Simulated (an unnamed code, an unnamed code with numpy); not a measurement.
**Strain and the band edges of Ta2O5**

What does a small strain do to the gap and valleys of Ta2O5? The cell was relaxed beforehand at this level; its volume lies 4.3 % under that of the starting entry.

Method: DFT PBEsol, scalar-relativistic, plane waves, PAW; PAW set soft_1, in the unnamed code.

Report form: the programs' logs are mostly left out.

## 1. The structure

Symmetry: C2/m, No. 12, monoclinic system. Conventional cell: a = 8.564 Å, b = 6.699 Å, c = 5.830 Å, α = 90.00°, β = 131.38°, γ = 90.00°. Nearest to Ta lie 5 O at 1.85 to 2.07 Å. Nearest to O lie 2 Ta at 1.91 Å. Nearest to O lie 2 Ta at 1.90 Å. O has 2 Ta at 1.85 to 2.07 Å nearest. Farther neighbours and most contacts between anions are not listed.

## 2. Tight relaxation

The runs that follow take small differences, which need a base closer to rest than an ordinary relaxation gives.

Contents of input.yaml:

```yaml
crystal:
  lattice:
    - [4.2808910003, -3.3495811676, 0.0949886987]
    - [4.2808910003, 3.3495811676, 0.0949886987]
    - [-3.9498564957, 0.0, 4.2878130745]
  atoms:
    - { symbol: Ta, position: [0.2345224817, 0.2033982403, 0.1192270176] }
    - { symbol: Ta, position: [0.7966017597, 0.7654775183, 0.8807729824] }
    - { symbol: O, position: [0.5156742795, 0.4843257205, 0.5] }
    - { symbol: O, position: [0.5155034576, 0.9844165785, 0.9998807464] }
    - { symbol: O, position: [0.9251457581, 0.8940331581, 0.721663457] }
    - { symbol: O, position: [0.1059668419, 0.0748542419, 0.278336543] }
    - { symbol: O, position: [0.0155834215, 0.4844965424, 0.0001192536] }
kpoints:
  mp_grid: { grid: [4, 4, 4] }
hamiltonian:
  xc: pbesol
  pseudopotentials: { kind: paw, paw: { folder: soft_1 }, xc_functional: pbe }
scf:
  occupations: { method: fixed }
output:
  forces: true
  stress: true
  eigenvalues: true
basis:
  ecutwfc: 600.0
relax:
  adjacent_minimum: "off"
  f_tol: 0.001
  max_steps: 60
  cell: { stress_tol: 0.01 }
```

The run is started by

```
$ dft run input.yaml --threads 4 --pin off --max-ram 16384MiB --backend cpu --events-out ev --progress --plain --runs-dir out
```

Elapsed: 9.5 s, on 4 threads of Arm Neoverse V1, shared host; peak memory 0.56 GiB.

Little changed from the start: no atom moved by 0.005 Å and no cell edge by 0.1 %.

A gap read on the k-mesh alone can miss the band edges.

Numbers from this step:

```yaml
free_energy: -22425.6083 eV
pressure: -0.002218 GPa
energy_per_atom: -3203.6583 eV
volume_per_atom: 17.93 Å³/atom
vbm_k: 0, 0, 0
cbm_k: -0.5, -0.5, -0.5
gap_on_the_ground_state_mesh: 3.237 eV
direct_gap_on_the_ground_state_mesh: 3.391 eV
```

## 3. Effective masses

The curvature is taken from levels at small steps around each extremum, in 13 directions and at two step lengths.

input.yaml, the sections that differ from step 2:

```yaml
scf:
  occupations: { method: gaussian, width: 0.01 }
  n_extra_bands: 13
output:
  eigenvalues: true
  eigenstates:
    kpoints:
      - [-0.5, -0.5, -0.5]
      - [-0.4945494, -0.4945494, -0.505029113]
      - [-0.504264819, -0.495735181, -0.5]
      - [-0.499879057, -0.499879057, -0.494540587]
      - [-0.499161527, -0.493130161, -0.50355612]
      - [-0.493130161, -0.499161527, -0.50355612]
      - [-0.496060324, -0.496060324, -0.499695732]
      - [-0.496231364, -0.496231364, -0.507416508]
      [... 151 more points cut here ...]
checkpoint:
  read: start.run
  write: ck
  compress: false
  write_wavefunctions: false
  write_every: 100000
# crystal, kpoints, hamiltonian, basis: as in step 2
# relax: removed
```

The job ended after 32 s (4 threads; peak memory 0.94 GiB; 2.1 min of CPU time).

Numbers from this step:

| Item | Value |
| --- | --- |
| free energy | -22425.6085 eV |
| energy per atom | -3203.6584 eV |
| gap | 3.237 eV |
| least direct gap at the extrema | 3.391 eV |

Principal masses from central differences at 0.008 and 0.03 1/Å; none where several bands meet, where no mass tensor could be fitted or where the gap at the point is too small for a parabola. Band extrema:

```csv
band,point,k1,k2,k3,valleys in the zone,degeneracy,E - E_VBM (eV),direct gap there (eV),m1 (m_e),m2 (m_e),m3 (m_e),DOS mass of one valley (m_e),conductivity mass (m_e),non-parabolicity (1/eV)
conduction,M_2,-0.5,-0.5,-0.5,1,1,3.237,3.391,0.527,0.682,1.34,0.783,0.729,-
valence,Γ,0,0,0,1,1,0,3.563,0.794,1.6,2.01,1.37,1.26,-
valence,M_2,-0.5,-0.5,-0.5,1,1,-0.1538,3.391,0.717,3.13,5.34,2.29,1.58,-
```

The refined gap is 3.237 eV, within a few meV of the value on the ground-state mesh. Spin–orbit coupling is left out, and with these heavy atoms it can move the edges and change the masses.

## 4. Strained cell: uniform, +0.5 %

Uniform scaling of the cell gives the volume potentials and the stiffness against it.

The cell differs from the one that the last finished run ended in (a 5.436 → 5.464 Å, b 5.436 → 5.464 Å, c 5.830 → 5.859 Å).

Contents of input.yaml:

```yaml
crystal:
  lattice:
    - [4.3022954553, -3.3663290734, 0.0954636422]
    - [4.3022954553, 3.3663290734, 0.0954636422]
    - [-3.9696057782, 0.0, 4.3092521399]
  atoms:
    - { symbol: Ta, position: [0.2345224817, 0.2033982403, 0.1192270176] }
    - { symbol: Ta, position: [0.7966017597, 0.7654775183, 0.8807729824] }
    - { symbol: O, position: [0.5156742795, 0.4843257205, 0.5] }
    - { symbol: O, position: [0.5155034576, 0.9844165785, 0.9998807464] }
    - { symbol: O, position: [0.9251457581, 0.8940331581, 0.721663457] }
    - { symbol: O, position: [0.1059668419, 0.0748542419, 0.278336543] }
    - { symbol: O, position: [0.0155834215, 0.4844965424, 0.0001192536] }
kpoints:
  mp_grid: { grid: [4, 4, 4] }
hamiltonian:
  xc: pbesol
  pseudopotentials: { kind: paw, paw: { folder: soft_1 }, xc_functional: pbe }
scf:
  occupations: { method: gaussian, width: 0.01 }
  n_extra_bands: 8
output:
  forces: true
  stress: true
  eigenvalues: true
  eigenstates: { kpoints: [[0.5, 0.5, 0.5], [0.0, 0.0, 0.0]] }
  write_potential: true
  volumetric_format: npy
basis:
  ecutwfc: 600.0
relax:
  adjacent_minimum: "off"
  f_tol: 0.002
  max_steps: 30
```

Run time: 24 s. Hardware: 4 threads; peak memory 0.58 GiB; 90 s of CPU time.

Step by step:

```csv
step,energy less that of the first step (eV),largest force component (eV/Å)
1,0.0000,0.2671
2,-0.0030,0.1835
3,-0.0044,0.0498
4,-0.0045,0.0071
5,-0.0045,0.0044
6,-0.0045,0.0001
```

The run keeps the 2 symmetry operations that it works with, so distortions that break them were not tested.

The atoms that moved most (Å):

```csv
atom,dx,dy,dz,length
O6,0.009,0.000,-0.010,0.014
O5,-0.009,0.000,0.010,0.014
```

The relaxed structure:

```xyz
7
Lattice="4.3023 -3.3663 0.0955 4.3023 3.3663 0.0955 -3.9696 0.0000 4.3093" Properties=species:S:1:pos:R:3 pbc="T T T"
Ta    1.4145   -0.1048    0.5557
Ta    3.2205   -0.1048    3.9445
O     2.3175   -0.1049    2.2501
O     2.4838    1.5783    4.4524
O     4.9527   -0.1048    3.2939
O    -0.3177   -0.1048    1.2063
O     2.1511    1.5783    0.0477
```

From the run's Fermi level; bands 1 to 28 are filled. Levels at the listed points:

```csv
k1,k2,k3,band 26 (eV),band 27 (eV),band 28 (eV),band 29 (eV),band 30 (eV),band 31 (eV)
0.5,0.5,0.5,-2.094,-1.874,-1.753,1.603,2.469,3.692
0,0,0,-2.289,-1.73,-1.603,1.907,2.094,3.428
```

The pressure is -1.66 GPa.

First to last step the energy falls by 0.005 eV; the largest move, 0.014 Å, is that of O6 and 1 other atom alike.

## 5. Strained cell: uniform, -0.5 %

The opposite sign, so that central differences cancel the even orders.

The cell differs from the one that the last finished run ended in (a 5.464 → 5.409 Å, b 5.464 → 5.409 Å, c 5.859 → 5.801 Å).

input.yaml: that of step 4 with these lines changed.

```diff
@@ -2,5 +2,5 @@
   lattice:
-    - [4.3022954553, -3.3663290734, 0.0954636422]
-    - [4.3022954553, 3.3663290734, 0.0954636422]
-    - [-3.9696057782, 0.0, 4.3092521399]
+    - [4.2594865453, -3.3328332618, 0.0945137552]
+    - [4.2594865453, 3.3328332618, 0.0945137552]
+    - [-3.9301072132, 0.0, 4.2663740091]
   atoms:
```

It took 26 s on 4 threads; peak memory 0.57 GiB; 99 s of CPU time.

Relaxation path:

```csv
step,energy less that of the first step (eV),largest force component (eV/Å)
1,0.0000,0.2812
2,-0.0035,0.1822
3,-0.0047,0.0427
4,-0.0048,0.0197
5,-0.0048,0.0079
6,-0.0048,0.0002
7,-0.0048,0.0003
```

Forces are held to the 2 operations that the run works with; a distortion that breaks them can't arise in this run.

The atoms that moved most (Å):

```csv
atom,dx,dy,dz,length
O6,-0.009,0.000,0.011,0.014
O5,0.009,0.000,-0.011,0.014
```

The relaxed structure:

```xyz
7
Lattice="4.2595 -3.3328 0.0945 4.2595 3.3328 0.0945 -3.9301 0.0000 4.2664" Properties=species:S:1:pos:R:3 pbc="T T T"
Ta    1.3930   -0.1037    0.5502
Ta    3.1959   -0.1037    3.9052
O     2.2944   -0.1043    2.2277
O     2.4592    1.5628    4.4078
O     4.9216   -0.1037    3.2401
O    -0.3327   -0.1037    1.2153
O     2.1297    1.5628    0.0476
```

From the run's Fermi level; bands 1 to 28 are filled. Levels at the listed points:

```csv
k1,k2,k3,band 26 (eV),band 27 (eV),band 28 (eV),band 29 (eV),band 30 (eV),band 31 (eV)
0.5,0.5,0.5,-2.148,-1.899,-1.791,1.633,2.601,3.679
0,0,0,-2.341,-1.818,-1.633,1.984,2.088,3.385
```

The pressure is 1.76 GPa.

## 6. Strained cell: along x, +0.5 %

A stretch along x gives the potentials and stresses for that axis.

The cell differs from the one that the last finished run ended in (a 5.409 → 5.453 Å, b 5.409 → 5.453 Å, c 5.801 → 5.843 Å, γ 76.1 → 75.8°).

input.yaml: that of step 5 with these lines changed.

```diff
@@ -2,5 +2,5 @@
   lattice:
-    - [4.2594865453, -3.3328332618, 0.0945137552]
-    - [4.2594865453, 3.3328332618, 0.0945137552]
-    - [-3.9301072132, 0.0, 4.2663740091]
+    - [4.3022954553, -3.3495811676, 0.0949886987]
+    - [4.3022954553, 3.3495811676, 0.0949886987]
+    - [-3.9696057782, 0.0, 4.2878130745]
   atoms:
```

It took 24 s on 4 threads; peak memory 0.58 GiB.

The steps of the relaxation:

```csv
step,energy less that of the first step (eV),largest force component (eV/Å)
1,0.0000,0.2299
2,-0.0013,0.0398
3,-0.0014,0.0134
4,-0.0014,0.0066
5,-0.0014,0.0021
6,-0.0014,0.0000
```

The run keeps the 2 symmetry operations that it works with, so distortions that break them were not tested.

The relaxed structure:

```xyz
7
Lattice="4.3023 -3.3496 0.0950 4.3023 3.3496 0.0950 -3.9696 0.0000 4.2878" Properties=species:S:1:pos:R:3 pbc="T T T"
Ta    1.4090   -0.1043    0.5530
Ta    3.2260   -0.1043    3.9248
O     2.3175   -0.1043    2.2389
O     2.4838    1.5705    4.4303
O     4.9569   -0.1043    3.2688
O    -0.3219   -0.1043    1.2090
O     2.1511    1.5705    0.0475
```

From the run's Fermi level; bands 1 to 28 are filled. Levels at the listed points:

```csv
k1,k2,k3,band 26 (eV),band 27 (eV),band 28 (eV),band 29 (eV),band 30 (eV),band 31 (eV)
0.5,0.5,0.5,-2.111,-1.879,-1.762,1.61,2.506,3.693
0,0,0,-2.302,-1.762,-1.61,1.93,2.087,3.431
```

The relaxation ends 0.2 meV an atom lower, with a largest force component of 3.1e-5 eV/Å.

## 7. Strained cell: along x, -0.5 %

The cell differs from the one that the last finished run ended in (a 5.453 → 5.420 Å, b 5.453 → 5.420 Å, c 5.843 → 5.816 Å, α 121.5 → 121.2°, β 121.5 → 121.2°, γ 75.8 → 76.3°).

input.yaml: that of step 6 with these lines changed.

```diff
@@ -2,5 +2,5 @@
   lattice:
-    - [4.3022954553, -3.3495811676, 0.0949886987]
-    - [4.3022954553, 3.3495811676, 0.0949886987]
-    - [-3.9696057782, 0.0, 4.2878130745]
+    - [4.2594865453, -3.3495811676, 0.0949886987]
+    - [4.2594865453, 3.3495811676, 0.0949886987]
+    - [-3.9301072132, 0.0, 4.2878130745]
   atoms:
```

Elapsed: 24 s, on 4 threads; peak memory 0.57 GiB.

Step by step:

```csv
step,energy less that of the first step (eV),largest force component (eV/Å)
1,0.0000,0.2422
2,-0.0014,0.0419
3,-0.0015,0.0129
4,-0.0015,0.0065
5,-0.0015,0.0023
6,-0.0015,0.0000
```

The run keeps the 2 symmetry operations that it works with, so distortions that break them were not tested.

Final coordinates:

```xyz
7
Lattice="4.2595 -3.3496 0.0950 4.2595 3.3496 0.0950 -3.9301 0.0000 4.2878" Properties=species:S:1:pos:R:3 pbc="T T T"
Ta    1.3986   -0.1043    0.5526
Ta    3.1903   -0.1043    3.9252
O     2.2944   -0.1044    2.2389
O     2.4591    1.5705    4.4303
O     4.9176   -0.1043    3.2655
O    -0.3287   -0.1043    1.2123
O     2.1297    1.5705    0.0475
```

From the run's Fermi level; bands 1 to 28 are filled. Levels at the listed points:

```csv
k1,k2,k3,band 26 (eV),band 27 (eV),band 28 (eV),band 29 (eV),band 30 (eV),band 31 (eV)
0.5,0.5,0.5,-2.131,-1.895,-1.782,1.627,2.561,3.678
0,0,0,-2.328,-1.788,-1.627,1.96,2.097,3.381
```

The relaxation ends 0.2 meV an atom lower, with a largest force component of 4.5e-5 eV/Å.

## 8. Strained cell: along y, +0.5 %

A stretch along y gives the potentials and stresses for that axis.

The cell differs from the one that the last finished run ended in (a 5.420 → 5.447 Å, b 5.420 → 5.447 Å, c 5.816 → 5.830 Å).

input.yaml: that of step 7 with these lines changed.

```diff
@@ -2,5 +2,5 @@
   lattice:
-    - [4.2594865453, -3.3495811676, 0.0949886987]
-    - [4.2594865453, 3.3495811676, 0.0949886987]
-    - [-3.9301072132, 0.0, 4.2878130745]
+    - [4.2808910003, -3.3663290734, 0.0949886987]
+    - [4.2808910003, 3.3663290734, 0.0949886987]
+    - [-3.9498564957, 0.0, 4.2878130745]
   atoms:
```

Run time: 21 s. Hardware: 4 threads; peak memory 0.58 GiB.

From the run's Fermi level; bands 1 to 28 are filled. Levels at the listed points:

```csv
k1,k2,k3,band 26 (eV),band 27 (eV),band 28 (eV),band 29 (eV),band 30 (eV),band 31 (eV)
0.5,0.5,0.5,-2.115,-1.881,-1.761,1.608,2.501,3.669
0,0,0,-2.31,-1.76,-1.608,1.936,2.099,3.386
```

## 9. Strained cell: along y, -0.5 %

The same strain reversed: the difference of the two runs gives the linear term.

The cell differs from the one that the last finished run ended in (a 5.447 → 5.426 Å, b 5.447 → 5.426 Å, γ 76.3 → 75.8°).

input.yaml: that of step 8 with these lines changed.

```diff
@@ -2,4 +2,4 @@
   lattice:
-    - [4.2808910003, -3.3663290734, 0.0949886987]
-    - [4.2808910003, 3.3663290734, 0.0949886987]
+    - [4.2808910003, -3.3328332618, 0.0949886987]
+    - [4.2808910003, 3.3328332618, 0.0949886987]
     - [-3.9498564957, 0.0, 4.2878130745]
```

Wall time 24 s (4 threads); peak memory 0.57 GiB; 92 s of CPU time.

From the run's Fermi level; bands 1 to 28 are filled. Levels at the listed points:

```csv
k1,k2,k3,band 26 (eV),band 27 (eV),band 28 (eV),band 29 (eV),band 30 (eV),band 31 (eV)
0.5,0.5,0.5,-2.127,-1.893,-1.783,1.628,2.567,3.702
0,0,0,-2.319,-1.792,-1.628,1.953,2.084,3.426
```

## 10. Strained cell: along z, +0.5 %

A stretch along z gives the potentials and stresses for that axis.

The cell differs from the one that the last finished run ended in (c 5.830 → 5.846 Å, γ 75.8 → 76.1°; other edges change by under 0.2 %).

input.yaml: that of step 9 with these lines changed.

```diff
@@ -2,5 +2,5 @@
   lattice:
-    - [4.2808910003, -3.3328332618, 0.0949886987]
-    - [4.2808910003, 3.3328332618, 0.0949886987]
-    - [-3.9498564957, 0.0, 4.2878130745]
+    - [4.2808910003, -3.3495811676, 0.0954636422]
+    - [4.2808910003, 3.3495811676, 0.0954636422]
+    - [-3.9498564957, 0.0, 4.3092521399]
   atoms:
```

Run time: 31 s. Hardware: 4 threads; peak memory 0.57 GiB; 2 min of CPU time.

From the run's Fermi level; bands 1 to 28 are filled. Levels at the listed points:

```csv
k1,k2,k3,band 26 (eV),band 27 (eV),band 28 (eV),band 29 (eV),band 30 (eV),band 31 (eV)
0.5,0.5,0.5,-2.11,-1.888,-1.774,1.622,2.528,3.701
0,0,0,-2.307,-1.76,-1.622,1.93,2.092,3.422
```

The relaxation ends 0.3 meV an atom lower, with a largest force component of 4.7e-4 eV/Å.

## 11. Strained cell: along z, -0.5 %

The cell differs from the one that the last finished run ended in (c 5.846 → 5.814 Å, α 121.3 → 121.5°, β 121.3 → 121.5°).

input.yaml: that of step 10 with these lines changed.

```diff
@@ -2,5 +2,5 @@
   lattice:
-    - [4.2808910003, -3.3495811676, 0.0954636422]
-    - [4.2808910003, 3.3495811676, 0.0954636422]
-    - [-3.9498564957, 0.0, 4.3092521399]
+    - [4.2808910003, -3.3495811676, 0.0945137552]
+    - [4.2808910003, 3.3495811676, 0.0945137552]
+    - [-3.9498564957, 0.0, 4.2663740091]
   atoms:
```

The job ended after 32 s (4 threads; peak memory 0.58 GiB).

From the run's Fermi level; bands 1 to 28 are filled. Levels at the listed points:

```csv
k1,k2,k3,band 26 (eV),band 27 (eV),band 28 (eV),band 29 (eV),band 30 (eV),band 31 (eV)
0.5,0.5,0.5,-2.133,-1.886,-1.77,1.614,2.539,3.67
0,0,0,-2.323,-1.791,-1.614,1.96,2.092,3.389
```

The relaxation ends 0.3 meV an atom lower, with a largest force component of 0.0015 eV/Å.

## 12. Deformation potentials

Levels of different cells share no zero. Differences between bands need none; single edges are taken against the potential at the nuclei and a deep semicore band.

This step: DFT PBEsol, scalar-relativistic, plane waves, PAW; PAW set soft_1 (unnamed code with numpy post-processing).

Numbers from this step:

| Quantity | Value |
| --- | --- |
| modulus for uniform scaling (Voigt) | 114 GPa |
| conduction volume potential | 1.513 eV, from the deepest semicore band |
| valence volume potential | 3.472 eV, from the deepest semicore band |
| longitudinal constants | 169.8, 210.3, 107.9 GPa, along x, y and z of the run's Cartesian frame, ions relaxed |
| effective acoustic potentials | 1.52, 4.22 eV, electrons and holes, as the scattering model takes them: the volume part, with a shear part where a uniaxial potential or b and d were obtained; below cubic symmetry the r.m.s. over the strain directions that were run, each counted once |
| volume deformation potential of the gap | -1.959 eV, dE_gap/dlnV |

Central differences at +-0.005; hydro per unit volume strain; mean over a degenerate set; potential at the nuclei: smooth potential under a Gaussian of 0.2 Å, mean over atoms; neither reference gives absolute potentials. Deformation, by row:

```csv
strain,band,point,kx (Å⁻¹),ky (Å⁻¹),kz (Å⁻¹),"dE/d(strain), from the electrostatic potential at the nuclei (eV)",the same from the deepest semicore band (eV),lowest branch less the mean (eV),highest branch less the mean (eV)
hydro,conduction,M_2,-0.735,0,0.056,-0.871,1.513,-,-
hydro,valence,Γ,0,0,0,1.088,3.472,-,-
xx,conduction,M_2,-0.735,0,0.056,-1.19,1.459,-,-
xx,valence,Γ,0,0,0,2.181,4.83,-,-
yy,conduction,M_2,-0.735,0,0.056,-1.595,1.4,-,-
yy,valence,Γ,0,0,0,2.48,5.475,-,-
zz,conduction,M_2,-0.735,0,0.056,0.175,1.692,-,-
zz,valence,Γ,0,0,0,-1.387,0.13,-,-
```

One per cent more volume, by uniform scaling, moves the gap of 3.24 eV by -20 meV.

## 13. Results

```json
{
  "modulus for uniform scaling (Voigt)": "114 GPa",
  "conduction volume potential": "1.513 eV, from the deepest semicore band",
  "valence volume potential": "3.472 eV, from the deepest semicore band",
  "longitudinal constants": "169.8, 210.3, 107.9 GPa, along x, y and z of the run's Cartesian frame, ions relaxed",
  "effective acoustic potentials": "1.52, 4.22 eV, electrons and holes, as the scattering model takes them: the volume part, with a shear part where a uniaxial potential or b and d were obtained; below cubic symmetry the r.m.s. over the strain directions that were run, each counted once",
  "volume deformation potential of the gap": "-1.959 eV, dE_gap/dlnV"
}
```

What this shows: The gap changes by -1.96 eV per unit of uniform volume strain; no pressure coefficient is given, since the simple scheme used here fails for monoclinic and triclinic cells, for very soft cells and where levels near the edge can cross. Uniform shrinking of the cell opens the gap. Differences between bands need no reference. Shifts of a single edge depend on the reference, and neither one used here is absolute. Spin–orbit coupling is left out, which can shift and split bands of the heavier elements. The PAW files were made for PBE, whichever functional acts on the valence electrons. The relaxation ended in space group C2/m.

[Launcher and loader lines and one remark on files are left out of these logs.]

[Logs are printed without paths, hosts, clocks, repeated set-up lines and the standing remarks that a program may print on its own settings, such as how far it seeks lower states.]

[Hosts, paths, dates, database ids (printed as entryN), source tags and the programs' standing remarks are cut or masked in the printed files.]
